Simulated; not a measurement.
**The vacancy V_Ta in LiTaO3 (R3c) at charge −2**

One charge state (−2) of a vacancy in LiTaO3 (R3c), run in a cell of 80 host atoms with 1 Ta taken out.

Method: plane-wave PAW DFT, PBEsol; relaxation and single points of a defect supercell at fixed charge in a uniform background.

**1. The structure**

The cell holds 79 atoms: 16 Li, 15 Ta and 48 O. Cell: a = 10.934 Å, b = 10.934 Å, c = 10.934 Å, α = 56.1°, β = 56.1°, γ = 56.1°. It derives from LiTaO3 (space group R3c). Nearest the centre at fractional (0.500, 0.500, 0.500): O55 at 1.92 Å, O67 at 1.92 Å, O36 at 1.92 Å, O29 at 2.06 Å, O48 at 2.06 Å, O14 at 2.06 Å, Li2 at 2.99 Å, Li30 at 3.05 Å. The cell carries charge −2.

Structure file:

```xyz
79
Lattice="5.1392 2.9671 9.1830 -5.1392 2.9671 9.1830 0.0000 -5.9342 9.1830" Properties=species:S:1:pos:R:3 pbc="T T T"
Li    0.0000    0.0000    3.8900
Li    0.0000    0.0000   10.7772
Ta    0.0000    0.0000    6.8761
O     0.6359    1.5305    7.8359
O    -0.9262    1.2690    5.5401
O     1.5621    0.1676    5.5401
O    -0.6359   -1.4367    5.5401
O    -1.6434   -0.2145    7.8359
O     1.0075   -1.3160    7.8359
Li    0.0000   -2.9671    8.4815
Li    0.0000   -2.9671   15.3687
Ta    0.0000   -2.9671   18.3549
Ta    0.0000   -2.9671   11.4676
O     0.6359   -1.4367   12.4274
O    -0.9262   -1.6981   10.1316
O     1.5621   -2.7995   10.1316
O    -0.6359   -4.4038   10.1316
O    -1.6434   -3.1816   12.4274
O     1.0075   -4.2831   12.4274
Li   -2.5696    1.4836    8.4815
Li   -2.5696    1.4836   15.3687
Ta   -2.5696    1.4836   18.3549
Ta   -2.5696    1.4836   11.4676
O    -1.9337    3.0140   12.4274
O    -3.4958    2.7526   10.1316
O    -1.0075    1.6512   10.1316
O    -3.2055    0.0469   10.1316
O    -4.2130    1.2690   12.4274
O    -1.5621    0.1676   12.4274
Li   -2.5696   -1.4836   13.0730
Li   -2.5696   -1.4836   19.9602
Ta   -2.5696   -1.4836   22.9464
Ta   -2.5696   -1.4836   16.0591
O    -1.9337    0.0469   17.0189
O    -3.4958   -0.2145   14.7231
O    -1.0075   -1.3160   14.7231
O    -3.2055   -2.9202   14.7231
O    -4.2130   -1.6981   17.0189
O    -1.5621   -2.7995   17.0189
Li    2.5696    1.4836    8.4815
Li    2.5696    1.4836   15.3687
Ta    2.5696    1.4836   18.3549
Ta    2.5696    1.4836   11.4676
O     3.2055    3.0140   12.4274
O     1.6434    2.7526   10.1316
O     4.1317    1.6512   10.1316
O     1.9337    0.0469   10.1316
O     0.9262    1.2690   12.4274
O     3.5771    0.1676   12.4274
Li    2.5696   -1.4836   13.0730
Li    2.5696   -1.4836   19.9602
Ta    2.5696   -1.4836   22.9464
Ta    2.5696   -1.4836   16.0591
O     3.2055    0.0469   17.0189
O     1.6434   -0.2145   14.7231
O     4.1317   -1.3160   14.7231
O     1.9337   -2.9202   14.7231
O     0.9262   -1.6981   17.0189
O     3.5771   -2.7995   17.0189
Li    0.0000    2.9671   13.0730
Li    0.0000    2.9671   19.9602
Ta    0.0000    2.9671   22.9464
Ta    0.0000    2.9671   16.0591
O     0.6359    4.4976   17.0189
O    -0.9262    4.2362   14.7231
O     1.5621    3.1347   14.7231
O    -0.6359    1.5305   14.7231
O    -1.6434    2.7526   17.0189
O     1.0075    1.6512   17.0189
Li    0.0000    0.0000   17.6645
Li    0.0000    0.0000   24.5517
Ta    0.0000    0.0000   27.5379
Ta    0.0000    0.0000   20.6506
O     0.6359    1.5305   21.6104
O    -0.9262    1.2690   19.3146
O     1.5621    0.1676   19.3146
O    -0.6359   -1.4367   19.3146
O    -1.6434   -0.2145   21.6104
O     1.0075   -1.3160   21.6104
```

Known beforehand: the electronic dielectric constant, (5.06, 5.06, 5.17), and the static one, (42.66, 42.66, 37.55), from a response run on this crystal (DFPT, PBEsol) at that run's own cell.

The cell's shortest repeat is 10.3 Å.

The run is spin-polarised, with the moment locked to 1 μB.

**2. Geometry, PBEsol**

Each atom starts 0.05 Å or so off its site in a random direction: a symmetric start keeps its symmetry, and would miss off-centre moves and Jahn–Teller distortions. Forces are taken at one point at (¼, ¼, ¼). The cell holds 2 electrons more than the neutral one, with a uniform background that keeps it neutral on the whole. The electron count is odd, so at least one spin is unpaired; this run locks the moment at 1 μB.

Input file qm2_M1.relax/input.yaml:

```yaml
crystal:
  lattice:
    - [2.56960308, 1.48356101, 4.59149847]
    - [-2.56960308, 1.48356101, 4.59149847]
    - [0.0, -2.96712207, 4.59149845]
  atoms:
    - { symbol: Li, position: [0.28240328, 0.28240328, 0.28240328] }
    - { symbol: Li, position: [0.78240328, 0.78240328, 0.78240328] }
    - { symbol: Ta, position: [0.99919127, 0.99919127, 0.99919127] }
    - { symbol: Ta, position: [0.49919127, 0.49919127, 0.49919127] }
    - { symbol: O, position: [0.86454189, 0.61706691, 0.22499564] }
    - { symbol: O, position: [0.36454189, 0.72499564, 0.11706691] }
    - { symbol: O, position: [0.72499564, 0.11706691, 0.36454189] }
    - { symbol: O, position: [0.11706691, 0.36454189, 0.72499564] }
    - { symbol: O, position: [0.22499564, 0.86454189, 0.61706691] }
    - { symbol: O, position: [0.61706691, 0.22499564, 0.86454189] }
  supercell: [2, 2, 2]
  defects: [{ vacancy: 2 }]
total_charge: -2
basis:
  ecutwfc: 420
  xc_grid: 2
hamiltonian:
  xc: pbesol
kpoints:
  mp_grid: { grid: [1, 1, 1], shift: [0.25, 0.25, 0.25] }
magnetization:
  spin_polarized: true
  initial_magnetization: 1
  spin_locking: { lock_magnetization: hard }
scf:
  occupations: { method: fixed }
  max_iter: 80
output:
  forces: true
  charged_corrections:
    epsilon: [5.06, 5.06, 5.17]
    static_epsilon: [42.66, 42.66, 37.55]
relax:
  f_tol: 0.02
  max_steps: 80
  random_displacement: { amplitude: 0.05, seed: 4961 }
checkpoint:
  write: "../qm2_M1.relax.run"
  compress: false
  write_wavefunctions: true
  write_every: 100000
```

Run with:

```bash
> dft run input.yaml --threads 4 --pin off --max-ram 14131MiB --backend cpu --events-out ev --progress --plain --runs-dir out
```

Numbers of over 12 decimals in the logs are rounded to 6 here.

The log of the run:

```text
[... repeated set-up lines and file paths are left out, and long positions are rounded to six places ...]
Engine: dft, aarch64-unknown-linux-gnu
Pseudopotentials: kind: paw
Pseudopotential: Li, paw, valence charge 3, recommended cutoff 420 eV (normal), Li.paw
Pseudopotential: Ta, paw, valence charge 13, recommended cutoff 420 eV (normal), Ta.paw
Pseudopotential: O, paw, valence charge 6, recommended cutoff 420 eV (normal), O.paw
Functional definition: PBEsol
  exchange = pbesol_x
  correlation = pbesol_c
Crystal: 79 atoms, lattice volume = 840.170 Å³
Basis set: ecut = 420 eV, 16399 PW (Γ), exchange–correlation on 150×150×150 points (8 copies of the dense FFT grid, shifted against one another)
Bands: 346, of which v1, the nominal top of the filled ones, is band 267 counted from 1 (266 counted from 0)
Symmetry: 1 space group operations
k-points: 1
Non-local potential: Li, projectors of the file, l = 0: 3, l = 1: 2, l = 2: 1
Non-local potential: Ta, projectors of the file, l = 0: 3, l = 1: 2, l = 2: 2, l = 3: 1
Non-local potential: O, projectors of the file, l = 0: 2, l = 1: 2, l = 2: 1
PAW form: soft (Blöchl's): semilocal exchange-correlation on the pseudo side does not see the compensation charge
PAW frozen core: Ta, regenerated for the run's functional, and the local potential with it (the file was generated under x = pbe(κ = 0.804, μ = 0.219515), c = pbe(β = 0.066725))
PAW frozen core: O, regenerated for the run's functional, and the local potential with it (the file was generated under x = pbe(κ = 0.804, μ = 0.219515), c = pbe(β = 0.066725))
PAW one-centre angular grid: Li, 110 points (default); XC on 64 Gauss nodes
PAW one-centre angular grid: Ta, 590 points (default); XC on 64 Gauss nodes
PAW one-centre angular grid: O, 110 points (default); XC on 64 Gauss nodes
Initial density: superposition of atomic densities (chi_scale 0.1, normalization cell, long waves kept (reshape's long-wave potential 0.49 eV rms))
Starting moments: Σ|m| = 1 μB on 79 of 79 sites
Initial wavefunctions: pseudopotential atomic-orbital guess
Functional: x = pbesol(κ = 0.804, μ = 0.123457), c = pbesol(β = 0.046)
SCF iter   1: F=—  HF=-177333.101447 eV  |F-HF|=—  |Δ(HF+E_count)|=         —  Δρ=4.04e-2 (↑3.49e-2 ↓4.04e-2)  dr2=5.24e1  dr2_m=2.47e-1  M=1.000 μB ∫|m|=1.057 μB  β_m=0.30  ethr=3.10e-3  ⟨swp⟩=5.0  Hψ=2136  notcnv=0  defer=150
preconditioner: auto → Resta (q_TF=auto, 2.529 Å⁻¹)  ε∞=5.0  [insulator: Δε(μ)=0.243 eV  Ē_g=12.559 eV  n_scr=222 (ndim 8)  ℏωp=25.0 eV  f_vac=0.000  ε∞_Penn≈5.0]
spin=Collinear: Resta preconditioning applied to the charge; magnetization (m = ρ↑ − ρ↓) channel mixes plain (no charge-response kernel on spin).
SCF iter   2: F=—  HF=-177328.314249 eV  |F-HF|=—  |Δ(HF+E_count)|=    4.79e0  Δρ=3.47e-2 (↑2.91e-2 ↓3.47e-2)  dr2=3.83e1  dr2_m=4.21e-1  M=1.000 μB ∫|m|=1.071 μB  β_m=0.33  ethr=3.10e-3  ⟨swp⟩=3.0  Hψ=1018  notcnv=0  defer=153
SCF iter   3: F=—  HF=-177329.854058 eV  |F-HF|=—  |Δ(HF+E_count)|=    1.54e0  Δρ=3.44e-2 (↑2.52e-2 ↓3.44e-2)  dr2=3.24e1  dr2_m=6.09e-1  M=1.000 μB ∫|m|=1.119 μB  β_m=0.29  ethr=3.10e-3  ⟨swp⟩=3.0  Hψ=1093  notcnv=0  defer=152
SCF iter   4: F=—  HF=-177328.199675 eV  |F-HF|=—  |Δ(HF+E_count)|=    1.65e0  Δρ=3.25e-2 (↑2.31e-2 ↓3.25e-2)  dr2=3.47e1  dr2_m=6.34e-1  M=1.000 μB ∫|m|=1.129 μB  β_m=0.31  ethr=3.10e-3  ⟨swp⟩=2.0  Hψ=840  notcnv=0  defer=150
SCF iter   5: F=—  HF=-177327.293349 eV  |F-HF|=—  |Δ(HF+E_count)|=   9.06e-1  Δρ=2.79e-2 (↑1.75e-2 ↓2.79e-2)  dr2=1.89e1  dr2_m=1.08e0  M=1.000 μB ∫|m|=2.007 μB  β_m=0.30  ethr=3.10e-3  ⟨swp⟩=2.0  Hψ=1010  notcnv=0  defer=150
SCF iter   6: F=—  HF=-177326.559027 eV  |F-HF|=—  |Δ(HF+E_count)|=   7.34e-1  Δρ=1.75e-2 (↑1.65e-2 ↓1.75e-2)  dr2=1.01e1  dr2_m=2.47e-1  M=1.000 μB ∫|m|=1.427 μB  β_m=0.26  ethr=3.10e-3  ⟨swp⟩=2.5  Hψ=834  notcnv=0  defer=150
SCF iter   7: F=—  HF=-177326.219525 eV  |F-HF|=—  |Δ(HF+E_count)|=   3.40e-1  Δρ=1.42e-2 (↑1.36e-2 ↓1.42e-2)  dr2=7.77e0  dr2_m=3.02e-1  M=1.000 μB ∫|m|=1.948 μB  β_m=0.28  ethr=1.90e-3  ⟨swp⟩=2.0  Hψ=723  notcnv=0  defer=150
SCF iter   8: F=—  HF=-177326.158661 eV  |F-HF|=—  |Δ(HF+E_count)|=   6.09e-2  Δρ=1.48e-2 (↑1.48e-2 ↓1.12e-2)  dr2=5.92e0  dr2_m=4.68e-1  M=1.000 μB ∫|m|=2.502 μB  β_m=0.24  ethr=1.46e-3  ⟨swp⟩=2.0  Hψ=564  notcnv=0  defer=150
SCF iter   9: F=—  HF=-177326.137016 eV  |F-HF|=—  |Δ(HF+E_count)|=   2.16e-2  Δρ=1.26e-2 (↑1.26e-2 ↓1.11e-2)  dr2=3.91e0  dr2_m=2.34e-1  M=1.000 μB ∫|m|=1.764 μB  β_m=0.37  ethr=1.11e-3  ⟨swp⟩=2.0  Hψ=563  notcnv=0  defer=150
SCF iter  10: F=—  HF=-177326.155163 eV  |F-HF|=—  |Δ(HF+E_count)|=   1.81e-2  Δρ=1.23e-2 (↑1.23e-2 ↓9.71e-3)  dr2=3.01e0  dr2_m=4.35e-1  M=1.000 μB ∫|m|=2.802 μB  β_m=0.36  ethr=7.33e-4  ⟨swp⟩=2.0  Hψ=715  notcnv=0  defer=150
SCF iter  11: F=—  HF=-177326.251565 eV  |F-HF|=—  |Δ(HF+E_count)|=   9.64e-2  Δρ=1.34e-2 (↑1.34e-2 ↓5.03e-3)  dr2=1.87e0  dr2_m=3.91e-1  M=1.000 μB ∫|m|=2.849 μB  β_m=0.33  ethr=5.65e-4  ⟨swp⟩=2.0  Hψ=842  notcnv=0  defer=150
SCF iter  12: F=—  HF=-177326.229674 eV  |F-HF|=—  |Δ(HF+E_count)|=   2.19e-2  Δρ=1.05e-2 (↑1.05e-2 ↓3.21e-3)  dr2=1.06e0  dr2_m=2.52e-1  M=1.000 μB ∫|m|=2.913 μB  β_m=0.61  ethr=3.50e-4  ⟨swp⟩=2.0  Hψ=651  notcnv=0  defer=150
SCF iter  13: F=—  HF=-177326.273074 eV  |F-HF|=—  |Δ(HF+E_count)|=   4.34e-2  Δρ=8.18e-3 (↑8.18e-3 ↓2.83e-3)  dr2=9.80e-1  dr2_m=1.17e-1  M=1.000 μB ∫|m|=3.025 μB  β_m=0.55  ethr=1.98e-4  ⟨swp⟩=2.0  Hψ=842  notcnv=0  defer=150
SCF iter  14: F=—  HF=-177326.254745 eV  |F-HF|=—  |Δ(HF+E_count)|=   1.83e-2  Δρ=6.54e-3 (↑6.54e-3 ↓3.60e-3)  dr2=4.25e-1  dr2_m=1.31e-1  M=1.000 μB ∫|m|=2.981 μB  β_m=0.45  ethr=1.84e-4  ⟨swp⟩=2.0  Hψ=919  notcnv=0  defer=150
SCF iter  15: F=—  HF=-177326.251273 eV  |F-HF|=—  |Δ(HF+E_count)|=   3.47e-3  Δρ=4.09e-3 (↑4.09e-3 ↓2.09e-3)  dr2=2.00e-1  dr2_m=5.06e-2  M=1.000 μB ∫|m|=3.013 μB  β_m=0.68  ethr=7.98e-5  ⟨swp⟩=2.0  Hψ=783  notcnv=0  defer=150
SCF iter  16: F=—  HF=-177326.267223 eV  |F-HF|=—  |Δ(HF+E_count)|=   1.60e-2  Δρ=4.96e-3 (↑4.96e-3 ↓1.97e-3)  dr2=2.89e-1  dr2_m=5.44e-2  M=1.000 μB ∫|m|=3.060 μB  β_m=0.30  ethr=3.76e-5  ⟨swp⟩=2.5  Hψ=843  notcnv=0  defer=150
SCF iter  17: F=—  HF=-177326.267355 eV  |F-HF|=—  |Δ(HF+E_count)|=   1.31e-4  Δρ=4.72e-3 (↑4.72e-3 ↓1.51e-3)  dr2=1.87e-1  dr2_m=5.43e-2  M=1.000 μB ∫|m|=3.030 μB  β_m=0.28  ethr=3.76e-5  ⟨swp⟩=2.0  Hψ=842  notcnv=0  defer=150
SCF iter  18: F=—  HF=-177326.271382 eV  |F-HF|=—  |Δ(HF+E_count)|=   4.03e-3  Δρ=2.45e-3 (↑2.45e-3 ↓1.78e-3)  dr2=7.52e-2  dr2_m=1.98e-2  M=1.000 μB ∫|m|=3.049 μB  β_m=0.34  ethr=3.50e-5  ⟨swp⟩=2.0  Hψ=925  notcnv=0  defer=151
[...]
relax step  20: F+E_penalty+E_count = -177330.55651289 eV  Δ(F+E_penalty+E_count) = -3.614e-2 eV  max|allowed force component| = 1.751e-1 eV/Å  Δτ_max = 0.1949 Å  (7 SCF iters, dr2 threshold 3.56e-5 eV, accepted)
relax step  21: F+E_penalty+E_count = -177330.57602845 eV  Δ(F+E_penalty+E_count) = -1.952e-2 eV  max|allowed force component| = 2.246e-1 eV/Å  Δτ_max = 0.1949 Å  (7 SCF iters, dr2 threshold 2.64e-5 eV, accepted)
relax step  22: F+E_penalty+E_count = -177330.58687673 eV  Δ(F+E_penalty+E_count) = -1.085e-2 eV  max|allowed force component| = 6.932e-2 eV/Å  Δτ_max = 0.0406 Å  (5 SCF iters, dr2 threshold 4.34e-5 eV, accepted)
relax step  23: F+E_penalty+E_count = -177330.58906486 eV  Δ(F+E_penalty+E_count) = -2.188e-3 eV  max|allowed force component| = 6.020e-2 eV/Å  Δτ_max = 0.0178 Å  (7 SCF iters, dr2 threshold 4.58e-7 eV, accepted)
relax step  24: F+E_penalty+E_count = -177330.59073191 eV  Δ(F+E_penalty+E_count) = -1.667e-3 eV  max|allowed force component| = 3.127e-2 eV/Å  Δτ_max = 0.0291 Å  (8 SCF iters, accepted)
SCF iter   1: F=—  HF=-177330.591020 eV  |F-HF|=—  |Δ(HF+E_count)|=         —  Δρ=2.02e-4 (↑1.43e-4 ↓2.02e-4)  dr2=4.84e-4  dr2_m=6.41e-5  M=1.000 μB ∫|m|=3.221 μB  β_m=0.30  ethr=1.12e-6  ⟨swp⟩=4.0  Hψ=1337  notcnv=0  defer=155
SCF iter   2: F=—  HF=-177330.591001 eV  |F-HF|=—  |Δ(HF+E_count)|=   1.89e-5  Δρ=1.38e-4 (↑9.28e-5 ↓1.38e-4)  dr2=1.79e-4  dr2_m=3.19e-5  M=1.000 μB ∫|m|=3.221 μB  β_m=0.51  ethr=9.07e-8  ⟨swp⟩=1.0  Hψ=712  notcnv=0  defer=150
SCF iter   3: F=—  HF=-177330.591015 eV  |F-HF|=—  |Δ(HF+E_count)|=   1.47e-5  Δρ=4.64e-5 (↑4.59e-5 ↓4.64e-5)  dr2=5.23e-5  dr2_m=4.06e-6  M=1.000 μB ∫|m|=3.221 μB  β_m=0.51  ethr=3.36e-8  ⟨swp⟩=2.0  Hψ=1015  notcnv=0  defer=150
SCF iter   4: F=—  HF=-177330.591093 eV  |F-HF|=—  |Δ(HF+E_count)|=   7.79e-5  Δρ=1.83e-5 (↑1.83e-5 ↓1.33e-5)  dr2=8.05e-6  dr2_m=3.53e-7  M=1.000 μB ∫|m|=3.221 μB  β_m=0.50  ethr=9.82e-9  ⟨swp⟩=2.0  Hψ=1015  notcnv=0  defer=150
SCF iter   5: F=—  HF=-177330.591092 eV  |F-HF|=—  |Δ(HF+E_count)|=   7.99e-7  Δρ=7.50e-6 (↑6.70e-6 ↓7.50e-6)  dr2=1.62e-6  dr2_m=4.65e-8  M=1.000 μB ∫|m|=3.221 μB  β_m=0.63  ethr=1.51e-9  ⟨swp⟩=2.0  Hψ=878  notcnv=0  defer=150
SCF iter   6: F=—  HF=-177330.591093 eV  |F-HF|=—  |Δ(HF+E_count)|=   3.71e-8  Δρ=3.67e-6 (↑3.11e-6 ↓3.67e-6)  dr2=3.68e-7  dr2_m=9.44e-9  M=1.000 μB ∫|m|=3.221 μB  β_m=0.60  ethr=3.04e-10  ⟨swp⟩=2.0  Hψ=1015  notcnv=0  defer=150
SCF iter   7: F=-177330.591093 eV  HF=-177330.591093 eV  |F-HF|=4.28e-9  |Δ(HF+E_count)|=   3.29e-9  Δρ=1.76e-6 (↑1.26e-6 ↓1.76e-6)  dr2=6.74e-8  dr2_m=3.32e-9  M=1.000 μB ∫|m|=3.221 μB  ethr=1.88e-11  ⟨swp⟩=4.0  Hψ=1718  notcnv=0
SCF 25 converged in 7 iterations: F = -177330.591093 eV  dr2 = 6.74e-8
relax step  25: F+E_penalty+E_count = -177330.59109254 eV  Δ(F+E_penalty+E_count) = -3.606e-4 eV  max|allowed force component| = 1.466e-2 eV/Å  Δτ_max = 0.0092 Å  (7 SCF iters, accepted)
NSCF: frozen V_eff on 1 k-points
the band table was solved once a step of the walk had ended and its energy, with any forces and stress, was formed, with the checks that follow a solve (3039 applications of the Hamiltonian). They found nothing against the state; [...]
SCF converged after 7 iterations
Stability checked in part: among states of this total moment the steps that led to this state did not find it unstable. No probe was made; neither looks for a lower state of another moment (fixed_total_moment; see scf.lower_state_search)
Magnetization: 1.0000 μB (267.0000 up, 266.0000 down)
Absolute magnetization: 3.2268 μB (∫|ρ↑−ρ↓|, with the PAW one-centre terms)
Spin contamination: 1.0032 ħ² per cell (⟨S²⟩ above its minimum at these occupations)
Per-site moments (μB) at R_I (Å): [(2.1156700175514934e-5, 0.815848), (0.000859784, 0.819732), (-3.0007932687155128e-5, 0.787719), [... 76 left out ...]
Free energy (F): -177330.591093 eV
Harris-Foulkes:  -177330.591093 eV  (|F-HF|=4.28e-9)
Internal energy: -177330.591093 eV  (E = F + TS)
E sigma→0 (E₀):  -177330.591093 eV
Fermi energy:    7.223692 (↑ 7.200112, ↓ 7.223692) eV
--- Per-component energies (eV) ---
  E_band       = -4724.623691
  E_kinetic    = 14246.247604
  E_local      = -32575.002418  (includes V_loc(G=0)·N_el)
  E_nonlocal   = 2058.897420
  E_hartree    = 11484.499563
  E_xc         = -6933.876270
  E_vxc        = -7779.950655  (∫ρ·V_xc dr)
  E_paw        = -131728.425263  (= ΣΔE_a)
  E_vpaw       = -3643.936670  (= ΣTr[D̂ρ^β])
  E_aug_tail   = 0.120607  (compensation charges beyond the density's cutoff)
  E_ewald      = -33887.950853
  E_core_change = 4.898517  (= ΣΔE_core)
  E_smearing   = -0.000000  (= −TS)
  E_closure    = -0.000000  (closes the sum)
  E_deformation_potential = -35.153475  (in the stress; not in F)
  Σ components = -177330.591093   (vs F -177330.591093, Δ=0.00e0)
--- Forces (eV/Å), atoms counted from 1 ---
  atom   1  Li    -0.00302208     0.00133700    -0.00025759
  atom   2  Li     0.00055826    -0.00092421     0.00177691
  [... 11 atoms left out ...]
  atom  14  O      0.00923820     0.01047646     0.00412768
  [... 14 atoms left out ...]
  atom  29  O      0.00187423    -0.00315400    -0.00282187
  atom  30  Li    -0.00356436     0.01100143     0.00047080
  [... 5 atoms left out ...]
  atom  36  O      0.01004669    -0.00335554    -0.01154501
  [... 11 atoms left out ...]
  atom  48  O      0.00333253    -0.00006012    -0.00020676
  [... 1 atom left out ...]
  atom  50  Li     0.00168087     0.00155466     0.00317433
  [... 4 atoms left out ...]
  atom  55  O      0.00247986    -0.00280677     0.00099495
  [... 4 atoms left out ...]
  atom  60  Li    -0.00147311    -0.00060904     0.00086526
  [... 6 atoms left out ...]
  atom  67  O      0.00138922    -0.00235791    -0.00202424
  [... 12 atoms left out ...]
  max |Σ_I F_I| component: 1.32e-4 eV/Å
--- Charged-cell corrections in eV (Makov–Payne, q = -2.000 e, ε = [42.660, 42.660, 37.550]) ---
  F (periodic)     = -177330.591093  (uncorrected; the corrections below are reported, never added to it)
  E_corr1          = +0.214773  (monopole, q²α_M/2ε̄L, of the cell on which ε is isotropic)
  F Makov-Payne    = -177330.376320  (F + E_corr1; no measured alignment; for a localised charge, not one spread in a band: unchecked)
  no potential alignment in this run, which stands beside a crystal: run the host's input off dft write-host-input, and read the two finished runs by dft place-levels (neither reads a slab, a wire or a sheet, whose cell leaves a vacuum)
--- Band table (eV) ---
  k-point 0 ↑: bands = ["-59.8652", "-59.8318", "-59.8315", "-59.8304", [... 338 left out ...] "17.5471", "17.6029", "17.6643", "17.6960"]
  k-point 0 ↓: bands = ["-59.8652", "-59.8319", "-59.8311", "-59.8308", [... 338 left out ...] "17.5542", "17.6100", "17.6715", "17.7097"]
--- Relaxed structure (25 steps of the walk, 24 accepted, 0 SCFs on fresh bases) ---
  F+E_penalty+E_count = -177330.59109254 eV   max|allowed force component| = 1.466e-2 eV/Å
  atoms:
    - { symbol: Li, position: [0.139027, 0.145195, 0.142566] }
    - { symbol: Li, position: [0.409151, 0.405144, 0.399912] }
    [... 11 atoms left out ...]
    - { symbol: O, position: [0.423555, 0.300211, 0.615720] }
    [... 14 atoms left out ...]
    - { symbol: O, position: [0.298558, 0.618291, 0.426502] }
    - { symbol: Li, position: [0.307461, 0.510882, 0.619048] }
    [... 5 atoms left out ...]
    - { symbol: O, position: [0.365640, 0.552379, 0.709216] }
    [... 11 atoms left out ...]
    - { symbol: O, position: [0.613223, 0.439764, 0.259477] }
    [... 1 atom left out ...]
    - { symbol: Li, position: [0.626187, 0.172934, 0.629674] }
    [... 4 atoms left out ...]
    - { symbol: O, position: [0.710861, 0.326015, 0.563272] }
    [... 4 atoms left out ...]
    - { symbol: Li, position: [0.627455, 0.640800, 0.157504] }
    [... 6 atoms left out ...]
    - { symbol: O, position: [0.556394, 0.718234, 0.319084] }
    [... 12 atoms left out ...]
```

Elapsed: 11 min, on 4 threads of Arm Neoverse V2, shared host; peak memory 3.4 GiB; 45 min of CPU time.

The steps of the relaxation (22 of 25):

```tsv
step	energy less that of the first step (eV)	largest force component (eV/Å)
1	0.0000	3.8611
2	-3.0291	1.0194
3	-3.6098	0.6061
4	-3.8860	0.2844
6	-3.9981	0.1696
7	-4.0092	0.2137
8	-4.0238	0.2526
9	-4.0213	0.6433
10	-4.0829	0.3453
11	-4.1239	0.3644
12	-4.1553	0.2698
14	-4.1935	0.1009
15	-4.1966	0.0532
16	-4.1980	0.0405
17	-4.2001	0.0445
18	-4.2123	0.1180
19	-4.2419	0.1887
20	-4.2781	0.1751
22	-4.3084	0.0693
23	-4.3106	0.0602
24	-4.3123	0.0313
25	-4.3126	0.0147
```

Relaxation step 9 was tried and not accepted.

The atoms that moved most (Å, from the sites as typed, ahead of the random displacement, the mean shift of all atoms taken out):

```tsv
atom	dx	dy	dz	length
Li30	1.525	0.244	0.123	1.550
O48	-0.033	0.322	-0.379	0.498
O67	-0.195	0.364	-0.092	0.423
Li2	0.022	0.049	0.369	0.373
O55	0.336	-0.045	-0.032	0.340
O36	0.049	-0.163	0.216	0.275
Li50	-0.239	0.124	0.044	0.273
Ta43	0.141	0.038	-0.048	0.154
```

The largest force component ends at 0.0147 eV/Å, within the tolerance of 0.02 eV/Å. The energy fell by 4.31 eV, counted from the randomly displaced start.

Neighbours of the ideal centre at the end:

```tsv
atom	distance (Å)
Li30	1.721
O36	2.125
O29	2.185
O14	2.193
O55	2.202
O67	2.240
O48	2.497
Li2	2.614
```

(Part 1 of 2 ends here.)

[Logs are printed without paths, hosts, clocks, repeated set-up lines and the standing remarks that a program may print on its own settings, such as how far it seeks lower states.]

[Hosts, paths, dates, database ids (printed as entryN), source tags and the programs' standing remarks are cut or masked in the printed files.]

[A defect's name tells the site on which it was built; relaxed atoms can leave that site.]

[For some hosts the program warned that the k-mesh of the response run may be too coarse for force constants and the static dielectric constant; such warnings are not shown here.]
